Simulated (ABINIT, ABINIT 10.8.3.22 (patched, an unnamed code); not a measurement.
**Quasiparticle gap of Ca2H6Os (Fm-3m) in ABINIT**

Wanted: ground state, empty states, screening and self-energy for Ca2H6Os (Fm-3m).

Calculated with ABINIT 10.8.3.22 (patched build); PBEsol and many-body steps on it, plane waves.

## 1. The structure

The structure is cubic, space group Fm-3m (No. 225). Conventional cell: a = 7.230 Å, b = 7.230 Å, c = 7.230 Å, α = 90.00°, β = 90.00°, γ = 90.00°. Ca has 12 H at 2.56 Å nearest. Nearest to H lie 1 Os at 1.71 Å and 4 H at 2.42 Å and 4 Ca at 2.56 Å. Nearest to Os lie 6 H at 1.71 Å. Farther neighbours are not listed.

The cell and positions are those that the Materials Project relaxed with its own functionals (PBE, PBE+U or r2SCAN), kept fixed. Spin-orbit coupling is left out unless a step names it.

## 2. Ground state

This step: ABINIT 10.8.3.22 (patched build); DFT, PBEsol, plane waves, norm-conserving pseudopotentials.

The ground-state density comes first.

Input file run.abi:

```
acell 3*1.0 Angstrom
rprim 
  0.000000000000 3.614821300000 3.614821300000
  3.614821300000 0.000000000000 3.614821300000
  3.614821300000 3.614821300000 0.000000000000
ntypat 3
znucl 20 1 76
natom 9
typat 1 1 2 2 2 2 2 2 3
xred 
  0.250000000000 0.250000000000 0.250000000000
  0.750000000000 0.750000000000 0.750000000000
  0.762819760000 0.237180240000 0.237180240000
  0.237180240000 0.762819760000 0.762819760000
  0.237180240000 0.762819760000 0.237180240000
  0.762819760000 0.237180240000 0.762819760000
  0.237180240000 0.237180240000 0.762819760000
  0.762819760000 0.762819760000 0.237180240000
  0.000000000000 0.000000000000 0.000000000000
pp_dirpath "pseudos"
pseudos "Ca.upf, H.upf, Os.upf"
ecut 33
ngkpt 6 6 6
nshiftk 1
shiftk 0 0 0
kptopt 1
chksymbreak 0
nband 29
occopt 1
tolvrs 1e-10
nstep 60
prtwf 0
optforces 0
optstress 0
indata_prefix "in"
outdata_prefix "out"
tmpdata_prefix "tmp"
```

The run is started by

```sh
$ abinit run.abi > log
```

Numbers of over 12 decimals in the logs are rounded to 6 here.

The log of the run:

```text
.Version 10.8.3.22 of ABINIT. v10.8.2 released Aug 2026.

 Symmetries : space group Fm -3 m (#225); Bravais cF (face-center cubic)
================================================================================
 Values of the parameters that define the memory need of the present run
     intxc =       0    ionmov =       0      iscf =       7    lmnmax =       8
     lnmax =       8     mgfft =      50  mpssoang =       4    mqgrid =    3001
     natom =       9  nloc_mem =       1    nspden =       1   nspinor =       1
    nsppol =       1      nsym =      48    n1xccc =    2501    ntypat =       3
    occopt =       1   xclevel =       2
-    mband =          29        mffmem =           1         mkmem =          16
       mpw =        5793          nfft =      125000          nkpt =          16
================================================================================
  Rough estimation (10% accuracy) of disk space for files :
================================================================================

--------------------------------------------------------------------------------
------------- Echo of variables that govern the present computation ------------
--------------------------------------------------------------------------------
 -outvars: echo values of preprocessed input variables --------
            acell      1.8897261259E+00  1.8897261259E+00  1.8897261259E+00 Bohr

      chksymbreak           0
             ecut      3.30000000E+01 Hartree
-          fftalg         112

              ixc     -116133
              kpt      0.00000000E+00  0.00000000E+00  0.00000000E+00
                       1.66666667E-01  0.00000000E+00  0.00000000E+00
                       3.33333333E-01  0.00000000E+00  0.00000000E+00
                       5.00000000E-01  0.00000000E+00  0.00000000E+00
                       1.66666667E-01  1.66666667E-01  0.00000000E+00
                       3.33333333E-01  1.66666667E-01  0.00000000E+00
                       5.00000000E-01  1.66666667E-01  0.00000000E+00
                      -3.33333333E-01  1.66666667E-01  0.00000000E+00
                      -1.66666667E-01  1.66666667E-01  0.00000000E+00
   [... 5 further rows ...]
                      -3.33333333E-01  3.33333333E-01  1.66666667E-01
                      -3.33333333E-01  5.00000000E-01  1.66666667E-01
         kptrlatt        6    0    0      0    6    0      0    0    6
          kptrlen      5.79631459E+01
P           mkmem          16
            natom           9
            nband          29
            ngfft          50      50      50
             nkpt          16
            nstep          60
             nsym          48
           ntypat           3
              occ      2.000000  2.000000  2.000000  2.000000  2.000000  2.000000
                       2.000000  2.000000  2.000000  2.000000  2.000000  2.000000
                       2.000000  2.000000  2.000000  2.000000  2.000000  2.000000
                       2.000000  2.000000  2.000000  0.000000  0.000000  0.000000
                       0.000000  0.000000  0.000000  0.000000  0.000000
        optforces           0
        optstress           0
            prtwf           0
            rprim      0.0000000000E+00  3.6148213000E+00  3.6148213000E+00
[...]
spgroup         225

           tolvrs      1.00000000E-10

             xred      2.5000000000E-01  2.5000000000E-01  2.5000000000E-01
[...]
znucl       20.00000    1.00000   76.00000

================================================================================

 chkinp: Checking input parameters for consistency.

================================================================================
== DATASET  1 ==================================================================
-   mpi_nproc: 1, omp_nthreads: -1 (-1 if OMP is not activated)

--- !DatasetInfo
iteration_state: {dtset: 1, }
dimensions: {natom: 9, nkpt: 16, mband: 29, nsppol: 1, nspinor: 1, nspden: 1, mpw: 5793, }
cutoff_energies: {ecut:  33.0, pawecutdg:  -1.0, }
electrons: {nelect:   4.20000000E+01, charge:   0.00000000E+00, occopt:   1.00000000E+00, tsmear:   1.00000000E-02, }

 Real(R)+Recip(G) space primitive vectors, cartesian coordinates (Bohr,Bohr^-1):
 R(1)=  0.0000000  6.8310223  6.8310223  G(1)= -0.0731955  0.0731955  0.0731955
 R(2)=  6.8310223  0.0000000  6.8310223  G(2)=  0.0731955 -0.0731955  0.0731955
 R(3)=  6.8310223  6.8310223  0.0000000  G(3)=  0.0731955  0.0731955 -0.0731955
 Unit cell volume ucvol=  6.3751014E+02 bohr^3
 Angles (23,13,12)=  6.00000000E+01  6.00000000E+01  6.00000000E+01 degrees

 getcut: wavevector=  0.0000  0.0000  0.0000  ngfft=  50  50  50
         ecut(hartree)=     33.000   => boxcut(ratio)=   2.00226

--- Pseudopotential description ------------------------------------------------
- Ca Generated using ONCVPSP code by D. R. Hamann
- 20.00000  10.00000  180301                  znucl, zion, pspdat
12 -116133 2 -1 1746                          pspcod,pspxc,lmax,lloc,mmax
     nproj     2     2     2     0
  pspatm : epsatm=   12.46101000
         --- l  ekb(1:nproj) -->
[...]
pspatm: atomic psp has been read  and splines computed

- H Generated using ONCVPSP code by D. R. Hamann
-  1.00000   1.00000  180301                  znucl, zion, pspdat
[...]
pspatm : epsatm=    0.35585368
         --- l  ekb(1:nproj) -->
[...]
1   -0.494138
 pspatm: atomic psp has been read  and splines computed

- Os Generated using ONCVPSP code by D. R. Hamann
- 76.00000  16.00000  180301                  znucl, zion, pspdat
12 -116133 3 -1 1328                          pspcod,pspxc,lmax,lloc,mmax
     nproj     2     2     2     2
  pspatm : epsatm=   26.11825285
         --- l  ekb(1:nproj) -->
[...]
pspatm: atomic psp has been read  and splines computed

   2.23336659E+03                                ecore*ucvol(ha*bohr**3)
--------------------------------------------------------------------------------

_setup2: Arith. and geom. avg. npw (full set) are    5770.097    5770.074

================================================================================

--- !BeginCycle
iteration_state: {dtset: 1, }
solver: {iscf: 7, nstep: 60, nline: 4, wfoptalg: 0, }
tolerances: {tolvrs: 1.00E-10, }

     iter   Etot(hartree)      deltaE(h)  residm     vres2
 ETOT  1  -181.97474523611    -1.820E+02 6.281E-02 6.014E+02
 ETOT  2  -182.06910585780    -9.436E-02 1.017E-02 2.324E+02
 ETOT  3  -182.09040153516    -2.130E-02 9.700E-03 1.225E+02
 ETOT  4  -182.10835732956    -1.796E-02 4.525E-03 7.864E-01
 ETOT  5  -182.10841716850    -5.984E-05 1.333E-03 8.280E-02
 ETOT  6  -182.10842636675    -9.198E-06 2.347E-03 2.303E-03
 ETOT  7  -182.10842645690    -9.015E-08 1.017E-03 2.870E-04
 ETOT  8  -182.10842649386    -3.695E-08 2.307E-03 1.070E-05
 ETOT  9  -182.10842649539    -1.534E-09 3.667E-04 4.011E-08
 ETOT 10  -182.10842649539     1.421E-13 1.102E-03 2.403E-10
 ETOT 11  -182.10842649539    -2.956E-12 1.865E-04 1.599E-10
 ETOT 12  -182.10842649540    -2.274E-12 2.870E-04 2.732E-11

 At SCF step   12       vres2   =  2.73E-11 < tolvrs=  1.00E-10 =>converged.

--- !ResultsGS
iteration_state: {dtset: 1, }
comment   : Summary of ground state results
lattice_vectors:
- [  0.0000000,   6.8310223,   6.8310223, ]
- [  6.8310223,   0.0000000,   6.8310223, ]
- [  6.8310223,   6.8310223,   0.0000000, ]
lattice_lengths: [   9.66052,    9.66052,    9.66052, ]
lattice_angles: [ 60.000,  60.000,  60.000, ] # degrees, (23, 13, 12)
lattice_volume:   6.3751014E+02
convergence: {deltae: -2.274E-12, res2:  2.732E-11, residm:  2.870E-04, diffor:  0.000E+00, }
etotal    :  -1.82108426E+02
entropy   :   0.00000000E+00
fermie    :   1.69893292E-01
cartesian_stress_tensor: null
pressure_GPa: null
xred      :
- [  2.5000E-01,   2.5000E-01,   2.5000E-01, Ca]
- [  7.5000E-01,   7.5000E-01,   7.5000E-01, Ca]
- [  7.6282E-01,   2.3718E-01,   2.3718E-01,  H]
- [  2.3718E-01,   7.6282E-01,   7.6282E-01,  H]
- [  2.3718E-01,   7.6282E-01,   2.3718E-01,  H]
- [  7.6282E-01,   2.3718E-01,   7.6282E-01,  H]
- [  2.3718E-01,   2.3718E-01,   7.6282E-01,  H]
- [  7.6282E-01,   7.6282E-01,   2.3718E-01,  H]
- [  0.0000E+00,   0.0000E+00,   0.0000E+00, Os]
cartesian_forces: null
force_length_stats: {min: null, max: null, mean: null, }

 Integrated electronic density in atomic spheres:
 ------------------------------------------------
 Atom  Sphere_radius  Integrated_density
[...]
================================================================================

 ----iterations are completed or convergence reached----

 Mean square residual over all n,k,spin=   31.899E-07; max=  28.702E-05
 reduced coordinates (array xred) for    9 atoms
[...]
0.237180240000      0.762819760000      0.237180240000
       0.762819760000      0.237180240000      0.762819760000
       0.237180240000      0.237180240000      0.762819760000
       0.762819760000      0.762819760000      0.237180240000
       0.000000000000      0.000000000000      0.000000000000
 rms dE/dt=  0.0000E+00; max dE/dt=  0.0000E+00; dE/dt below (all hartree)
    1       0.000000000000      0.000000000000      0.000000000000
    2       0.000000000000      0.000000000000      0.000000000000
    3       0.000000000000      0.000000000000      0.000000000000
    4       0.000000000000      0.000000000000      0.000000000000
    5       0.000000000000      0.000000000000      0.000000000000
    6       0.000000000000      0.000000000000      0.000000000000
    7       0.000000000000      0.000000000000      0.000000000000
    8       0.000000000000      0.000000000000      0.000000000000
    9       0.000000000000      0.000000000000      0.000000000000

 cartesian coordinates (angstrom) at end:
    1      1.807411     1.807411     1.807411
[...]
5      3.614821     1.714728     3.614821
    6      3.614821     5.514914     3.614821
    7      3.614821     3.614821     1.714728
    8      3.614821     3.614821     5.514914
    9      0.000000     0.000000     0.000000
 length scales=  1.889726125908  1.889726125908  1.889726125908 bohr
              =  1.000000000000  1.000000000000  1.000000000000 angstroms
 prteigrs : about to open file out_EIG
 Fermi (or HOMO) energy (hartree) =   0.16989   Average Vxc (hartree)=  -0.37132
 Eigenvalues (hartree) for nkpt=  16  k points:
 kpt#   1, nband= 29, wtk=  0.00463, kpt=  0.0000  0.0000  0.0000 (reduced coord)
  -2.90982   -1.41872   -1.41872   -1.41872   -1.26379   -1.26222   -0.57168   -0.57168
  -0.57168   -0.56639   -0.56639   -0.56639   -0.08999    0.02372    0.02372    0.09311
   0.09311    0.09311    0.16341    0.16341    0.16341    0.33036    0.33036    0.34590
   0.41192    0.41192    0.41192    0.44611    0.44625
 prteigrs : prtvol=0 or 1, do not print more k-points.

--- !EnergyTerms
iteration_state     : {dtset: 1, }
comment             : Components of total free energy in Hartree
kinetic             :  5.78149834916447E+01
hartree             :  4.48920926403257E+01
xc                  : -3.72244298216184E+01
Ewald energy        : -1.09621101542026E+02
psp_core            :  3.50326442273684E+00
local_psp           : -1.52883198613859E+02
non_local_psp       :  1.14099629273991E+01
total_energy        : -1.82108426495397E+02
total_energy_eV     : -4.95542273201408E+03
band_energy         : -2.47309855334779E+01

== END DATASET(S) ==============================================================
================================================================================

 -outvars: echo values of variables after computation  --------
           etotal     -1.8210842650E+02
            nband          29
             nkpt          16
          spgroup         225
 [... the other variables as echoed above ...]

 Calculation completed.
```

Elapsed: 2.2 min, on 1 MPI rank of Intel Xeon Platinum 8559C (Emerald Rapids), shared host; peak memory 0.13 GiB.

Numbers from this step:

| Property | Result |
| --- | --- |
| total energy | -4955.4227 eV |
| gap | 2.598 eV |
| k of the valence top | -0.3333, 0.5, 0.1667 |
| k of the conduction bottom | 0.5, 0.5, 0 |
| least direct gap | 2.604 eV |

The gap is indirect, with the least direct gap 0.007 eV higher.

(Continued in part 2 of 3.)

[Paths, hosts, dates, memory and timing lines, banners, echoed tables and standing remarks are left out of the program output.]

[Logs are printed without paths, hosts, clocks, repeated set-up lines and the standing remarks that a program may print on its own settings, such as how far it seeks lower states.]

[Runs of the session that timed out or met a known fault of the program may be left out.]

[Hosts, paths, dates, database ids (printed as entryN), source tags and the programs' standing remarks are cut or masked in the printed files.]

[G0W0 gaps are taken among the corrected bands and points alone; a level outside them can change the order at an edge.]

[Where the unnamed code stands beside ABINIT at settings called matched, ABINIT's density can come from a denser mesh and the files from another edition; pairs whose starting gaps differed by over 0.03 eV were left out, so agreement reads better than it is.]
